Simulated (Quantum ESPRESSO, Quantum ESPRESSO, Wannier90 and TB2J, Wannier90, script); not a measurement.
# TB2J couplings of MnS2 against self-consistent energies

How well do couplings taken about one state of MnS2 predict the energy of another order?

Main program and level: Quantum ESPRESSO, Wannier90 and TB2J; PBE with U = 4 eV on Mn, plane waves, collinear spins.

## 1. The structure

Symmetry: R-3m, No. 166, trigonal system. The conventional cell has a = 3.362 Å, b = 3.362 Å, c = 19.585 Å, α = 90.00°, β = 90.00°, γ = 120.00°. Nearest to Mn lie 6 S at 2.34 Å. Nearest to S lie 3 Mn at 2.34 Å. Farther neighbours and most contacts between anions are not listed.

The cell is taken from the Materials Project. The cell comes from a database of computed structures and need not be a phase that has been made.

## 2. The magnetic state

Isotropic couplings come from the two spin channels of a collinear state, so this run has no spin–orbit coupling. It also sets the energy scale for the windows.

Starting order: parallel moments.

Contents of scf.in:

```
&control
  calculation = 'scf', prefix = 'w', outdir = './tmp', pseudo_dir = './pseudo'
/
&system
  ibrav = 0, nat = 3, ntyp = 2
  ecutwfc = 72
  occupations = 'smearing', smearing = 'fd', degauss = 0.003675
  nbnd = 21
  nspin = 2
  starting_magnetization(1) = 0.450
/
&electrons
  conv_thr = 1e-09, mixing_beta = 0.4, mixing_mode = 'plain', electron_maxstep = 100
/
CELL_PARAMETERS angstrom
 1.68107910 0.97057147 6.52837684
 -1.68107910 0.97057147 6.52837684
 0.00000000 -1.94114294 6.52837684
ATOMIC_SPECIES
 Mn 1.0 Mn.upf
 S 1.0 S.upf
ATOMIC_POSITIONS crystal
 Mn 0.00000000 0.00000000 0.00000000
 S 0.59992910 0.59992910 0.59992910
 S 0.40007090 0.40007090 0.40007090
K_POINTS automatic
 6 6 6 0 0 0
HUBBARD ortho-atomic
 U Mn-3d 4.0
```

On the command line:

```sh
$ OMP_NUM_THREADS=1 mpirun -n 4 pw.x -nk 4 -in scf.in > scf.out
```

The program printed:

```text
[excerpt: banner, timings and solver notes left out]
Program PWSCF v.7.5 starts
     bravais-lattice index     =            0
     lattice parameter (alat)  =      12.8706  a.u.
     unit-cell volume          =     431.2894 (a.u.)^3
     number of atoms/cell      =            3
     number of atomic types    =            2
     number of electrons       =        27.00
     number of Kohn-Sham states=           21
     kinetic-energy cutoff     =      72.0000  Ry
     charge density cutoff     =     288.0000  Ry
     scf convergence threshold =      1.0E-09
     mixing beta               =       0.4000
     number of iterations used =            8  plain     mixing
     Exchange-correlation= PBE
                           (   1   4   3   4   0   0   0)
     Hubbard projectors: ortho-atomic
     Hubbard parameters of DFT+U (Dudarev formulation) in eV:
     U(Mn-3d) =  4.0000
     Internal variables: lda_plus_u =T, lda_plus_u_kind = 0
     Internal variables: orbital_resolved =F, hub_pot_fix =F, apply_U = F
     celldm(1)=  12.870650  celldm(2)=   0.000000  celldm(3)=   0.000000
     celldm(4)=   0.000000  celldm(5)=   0.000000  celldm(6)=   0.000000
     crystal axes: (cart. coord. in units of alat)
               a(1) = (   0.246824   0.142504   0.958525 )
               a(2) = (  -0.246824   0.142504   0.958525 )
               a(3) = (   0.000000  -0.285007   0.958525 )
     reciprocal axes: (cart. coord. in units 2 pi/alat)
               b(1) = (  2.025739  1.169561  0.347756 )
               b(2) = ( -2.025739  1.169561  0.347756 )
               b(3) = ( -0.000000 -2.339122  0.347756 )
     PseudoPot. # 1 for Mn read from file:
     ./pseudo/Mn.upf
     Pseudo is Norm-conserving + core correction, Zval = 15.0
     Generated using ONCVPSP code by D. R. Hamann
     PseudoPot. # 2 for S  read from file:
     ./pseudo/S.upf
     Pseudo is Norm-conserving + core correction, Zval =  6.0
     Generated using ONCVPSP code by D. R. Hamann
     atomic species   valence    mass     pseudopotential
     Mn               15.00     1.00000     Mn( 1.00)
     S                 6.00     1.00000     S ( 1.00)
     Starting magnetic structure
     atomic species   magnetization
     Mn              0.450
     S               0.000
     12 Sym. Ops., with inversion, found
[... cut ...]
     3.3517   4.2348   4.8152   5.2175   8.0400   8.6256   8.9894   9.1227
     9.3966  13.1038  13.3514  15.0562  15.7030
          k =-0.0000 1.5594 0.1159 (  4452 PWs)   bands (ev):
   -72.2241 -40.8404 -40.8350 -40.8243  -7.1168  -6.2685   1.2595   1.8417
     3.0955   3.4042   4.3901   4.4003   7.8409   8.8374   8.9263   9.4811
     9.5333  11.9682  13.7041  13.8748  16.2809
          k = 1.6881 0.9746-0.2318 (  4464 PWs)   bands (ev):
   -72.2251 -40.8372 -40.8263 -40.8209  -7.9391  -6.5495   1.9465   2.4410
     3.3524   4.2427   4.7638   5.2139   8.0343   8.6237   8.9120   9.1666
     9.4066  13.1250  13.5557  15.1560  15.3185
          k = 1.6881 0.5848-0.1739 (  4458 PWs)   bands (ev):
   -72.2244 -40.8356 -40.8355 -40.8248  -7.3599  -6.3277   1.7755   2.1503
     3.0625   3.1972   4.1348   4.7126   8.5187   8.6190   8.6804   9.0584
     9.3902  13.1065  14.2583  14.9417  15.6549
          k = 0.0000 0.0000-0.5216 (  4456 PWs)   bands (ev):
   -72.2255 -40.8383 -40.8192 -40.8192  -8.2637  -6.7033   1.6865   3.3286
     3.3286   4.1836   5.8624   5.8624   7.9801   7.9801   8.8831   9.7475
     9.7475  12.0793  13.7180  14.3486  15.0445
     the Fermi energy is     6.2756 ev
!    total energy              =    -261.92422712 Ry
     estimated scf accuracy    <          5.9E-10 Ry
     smearing contrib. (-TS)   =      -0.00021998 Ry
     internal energy E=F+TS    =    -261.92400714 Ry
     The total energy is F=E-TS. E is the sum of the following terms:
     one-electron contribution =    -235.87706055 Ry
     hartree contribution      =     125.94496998 Ry
     xc contribution           =     -49.33207522 Ry
     ewald contribution        =    -102.80445714 Ry
     Hubbard energy            =       0.14461579 Ry
     total magnetization       =     3.00 Bohr mag/cell
     absolute magnetization    =     4.43 Bohr mag/cell
     convergence has been achieved in  12 iterations
     XML data file, charge density, pseudopotentials, collected wavefunctions
     Called by init_run:
     Called by electrons:
     Called by c_bands:
     Called by *egterg:
     Called by h_psi:
                                        0.00s GPU  (     750 calls)
     General routines
     Parallel routines
     Hubbard U routines
=------------------------------------------------------------------------------=
   JOB DONE.
=------------------------------------------------------------------------------=
=------------------------------------------------------------------------------=
   JOB DONE.
=------------------------------------------------------------------------------=
```

Wall time 65 s (4 MPI ranks of Intel Xeon Platinum 8488C (Sapphire Rapids), shared host).

Read from the output:

| Property | Result |
| --- | --- |
| Fermi energy | 6.276 eV |
| magnetization | 3 μB |
| absolute magnetization | 4.43 μB |

Spin moment in the sphere by atom:

```csv
atom,spin moment in the sphere (μB)
Mn1,3.43
S2,-0.26
S3,-0.26
```

The run ends ferromagnetic, in the typed pattern.

## 3. Non-self-consistent run

This interface needs every point of a uniform mesh, without symmetry, and many empty states for the outer window.

Contents of nscf.in:

```
&control
  calculation = 'nscf', prefix = 'w', outdir = './tmp', pseudo_dir = './pseudo', verbosity = 'low'
/
&system
  ibrav = 0, nat = 3, ntyp = 2
  ecutwfc = 72
  occupations = 'smearing', smearing = 'fd', degauss = 0.003675
  nbnd = 27
  nspin = 2
  starting_magnetization(1) = 0.450
  nosym = .true., noinv = .true.
/
&electrons
  conv_thr = 1e-09, mixing_beta = 0.4, mixing_mode = 'plain', electron_maxstep = 100, diago_full_acc = .true.
/
CELL_PARAMETERS angstrom
 1.68107910 0.97057147 6.52837684
 -1.68107910 0.97057147 6.52837684
 0.00000000 -1.94114294 6.52837684
ATOMIC_SPECIES
 Mn 1.0 Mn.upf
 S 1.0 S.upf
ATOMIC_POSITIONS crystal
 Mn 0.00000000 0.00000000 0.00000000
 S 0.59992910 0.59992910 0.59992910
 S 0.40007090 0.40007090 0.40007090
K_POINTS crystal
64
 0.0000000000 0.0000000000 0.0000000000 0.01562500
 0.0000000000 0.0000000000 0.2500000000 0.01562500
 0.0000000000 0.0000000000 0.5000000000 0.01562500
 ... (the rest of the uniform mesh)
HUBBARD ortho-atomic
 U Mn-3d 4.0
```

On the command line:

```sh
$ OMP_NUM_THREADS=1 mpirun -n 4 pw.x -nk 4 -in nscf.in > nscf.out
```

The program printed:

```text
[excerpt: banner, timings and solver notes left out]
[banner, memory and clock lines left out]
     bravais-lattice index     =            0
     lattice parameter (alat)  =      12.8706  a.u.
     unit-cell volume          =     431.2894 (a.u.)^3
     number of atoms/cell      =            3
     number of atomic types    =            2
     number of electrons       =        27.00
     number of Kohn-Sham states=           27
     kinetic-energy cutoff     =      72.0000  Ry
     charge density cutoff     =     288.0000  Ry
[...]
0.000  0.120 -0.000 -0.000  0.152
     Number of occupied Hubbard levels =    5.3643
     Atomic wfc used for Hubbard projectors are orthogonalized
     Starting wfcs are   18 randomized atomic wfcs +    9 random wfcs
     Band Structure Calculation
     End of band structure calculation
     Number of k-points >= 100: set verbosity='high' to print the bands.
     the Fermi energy is     6.1063 ev
     (compare with:     6.2756 eV, computed in scf)
     XML data file, pseudopotentials, collected wavefunctions
                                        0.00s GPU  (    1782 calls)
     Hubbard U routines
     Hubbard U routines
```

The job ended after 2.1 min (4 MPI ranks; 8.3 min of CPU time).

## 4. The interface to Wannier90, spin up

Overlaps and projections are written for Wannier90; the same call with spin_component = 'down' serves the other channel.

Contents of pw2wan.in:

```
&inputpp
  outdir = './tmp', prefix = 'w', seedname = 'w_up'
  write_mmn = .true., write_amn = .true., spin_component = 'up'
/
```

On the command line:

```sh
$ OMP_NUM_THREADS=1 mpirun -n 4 pw2wannier90.x -in pw2wan.in > pw2wannier90_up.out
```

The program printed:

```text
[excerpt: banner, timings and solver notes left out]
[banner, memory and clock lines left out]
     Reading nscf_save data
     ./tmp/w.save/
     IMPORTANT: XC functional enforced from input :
     Exchange-correlation= PBE
                           (   1   4   3   4   0   0   0)
     Any further DFT definition will be discarded
     Please, verify this is what you really want
     Reading collected, re-writing distributed wavefunctions
      Spin CASE ( up )
  Wannier mode is: standalone
  -----------------
  *** Reading nnkp
  -----------------
[...]
[... cut ...]
    0.000000   -0.000000    1.150432  1  2  1    1.000000
    0.000000   -0.000000    1.150432  1  3  1    1.000000
  Reading data about k-point neighbours
  All neighbours are found
  Opening pp-files
  *** Compute  A projections
  Number of local k points =      128
  AMN calculated
  ---------------
  *** Compute  M
  ---------------
  Number of local k points =      128
  MMN calculated
  *** Orbital terms are not computed
  *** SHC terms are not computed
  ----------------
  *** Write bands
  ----------------
  *** Plot info is not printed
  *** Parity info is not printed
  ------------
  *** Stop pp
  ------------
     Internal routines:
     Internal routines:
```

Elapsed: 13 s, on 4 MPI ranks; 50 s of CPU time.

## 5. Wannier90, spin up

Wannier90 first disentangles the subspace, then fixes the gauge.

Contents of w_up.win:

```
num_wann = 14
num_bands = 23
exclude_bands = 1-4
dis_win_max = 19.09
dis_froz_max = 8.28
dis_num_iter = 200
dis_conv_tol = 1e-7
dis_mix_ratio = 0.8
num_iter = 100
conv_tol = 1e-6
conv_window = 4
num_print_cycles = 50
guiding_centres = true
write_hr = true
write_xyz = true
begin projections
f=0.000000,0.000000,0.000000:s;d
f=0.599929,0.599929,0.599929:s;p
f=0.400071,0.400071,0.400071:s;p
end projections
begin unit_cell_cart
ang
 1.68107910 0.97057147 6.52837684
 -1.68107910 0.97057147 6.52837684
 0.00000000 -1.94114294 6.52837684
end unit_cell_cart
begin atoms_frac
Mn 0.00000000 0.00000000 0.00000000
S 0.59992910 0.59992910 0.59992910
S 0.40007090 0.40007090 0.40007090
end atoms_frac
mp_grid = 4 4 4
begin kpoints
 0.0000000000 0.0000000000 0.0000000000
 0.0000000000 0.0000000000 0.2500000000
 0.0000000000 0.0000000000 0.5000000000
 ... (the rest of the uniform mesh)
end kpoints
```

On the command line:

```sh
$ OMP_NUM_THREADS=1 mpirun -n 4 wannier90.x w_up > wannier90_up.out
```

The program printed:

```text
[excerpt: banners, tables of k-points and intermediate centres left out]
                                    SYSTEM
                                    ------
                              Lattice Vectors (Ang)
                    a_1     1.681079   0.970571   6.528377
                    a_2    -1.681079   0.970571   6.528377
                    a_3     0.000000  -1.941143   6.528377
                   Unit Cell Volume:      63.91049  (Ang^3)
                        Reciprocal-Space Vectors (Ang^-1)
                    b_1     1.868795   1.078949   0.320814
[...]
 All done: wannier90 exiting
```

This step gave:

```yaml
gauge_invariant_spread: 13.12 Å²
diagonal_spread: 0.008667 Å²
off_diagonal_spread: 2.563 Å²
total_spread: 15.69 Å²
```

Interpolated by postw90 (geninterp) along a path through the zone, the model misses the run's bands near the Fermi energy by 44 meV r.m.s. (148 meV at most).

## 6. Subspace and localisation, spin down

w_dn.win is the same file as w_up.win; the overlaps are those of the other spin channel.

On the command line:

```sh
$ OMP_NUM_THREADS=1 mpirun -n 4 wannier90.x w_dn > wannier90_dn.out
```

The program printed:

```text
[excerpt: banners, tables of k-points and intermediate centres left out]
                                    SYSTEM
                                    ------
                              Lattice Vectors (Ang)
                    a_1     1.681079   0.970571   6.528377
                    a_2    -1.681079   0.970571   6.528377
                    a_3     0.000000  -1.941143   6.528377
                   Unit Cell Volume:      63.91049  (Ang^3)
                        Reciprocal-Space Vectors (Ang^-1)
                    b_1     1.868795   1.078949   0.320814
[...]
 All done: wannier90 exiting
```

Wannier90's subspace iteration was stopped at its cap, which is common practice; the check of the interpolation is the first test of the model.

This step gave:

* gauge-invariant spread: 12.20 Å²
* diagonal spread: 0.03665 Å²
* off-diagonal spread: 2.603 Å²
* total spread: 14.84 Å²

Interpolated by postw90 (geninterp) along a path through the zone, the model misses the run's bands near the Fermi energy by 10 meV r.m.s. (44 meV at most).

[end of part 1 of 2]

[Logs and program files are shortened in this print: banners, set-up blocks, solver, clock and traceback lines can be left out without a mark of their own.]

[Logs are printed without paths, hosts, clocks, repeated set-up lines and the standing remarks that a program may print on its own settings, such as how far it seeks lower states.]

[Hosts, paths, dates, database ids (printed as entryN), source tags and the programs' standing remarks are cut or masked in the printed files.]

[Where a cell is said to come from a database of computed structures, the database is the Materials Project.]

[Lattice constants of own cells that a recipe calls measured were typed without a cited source.]
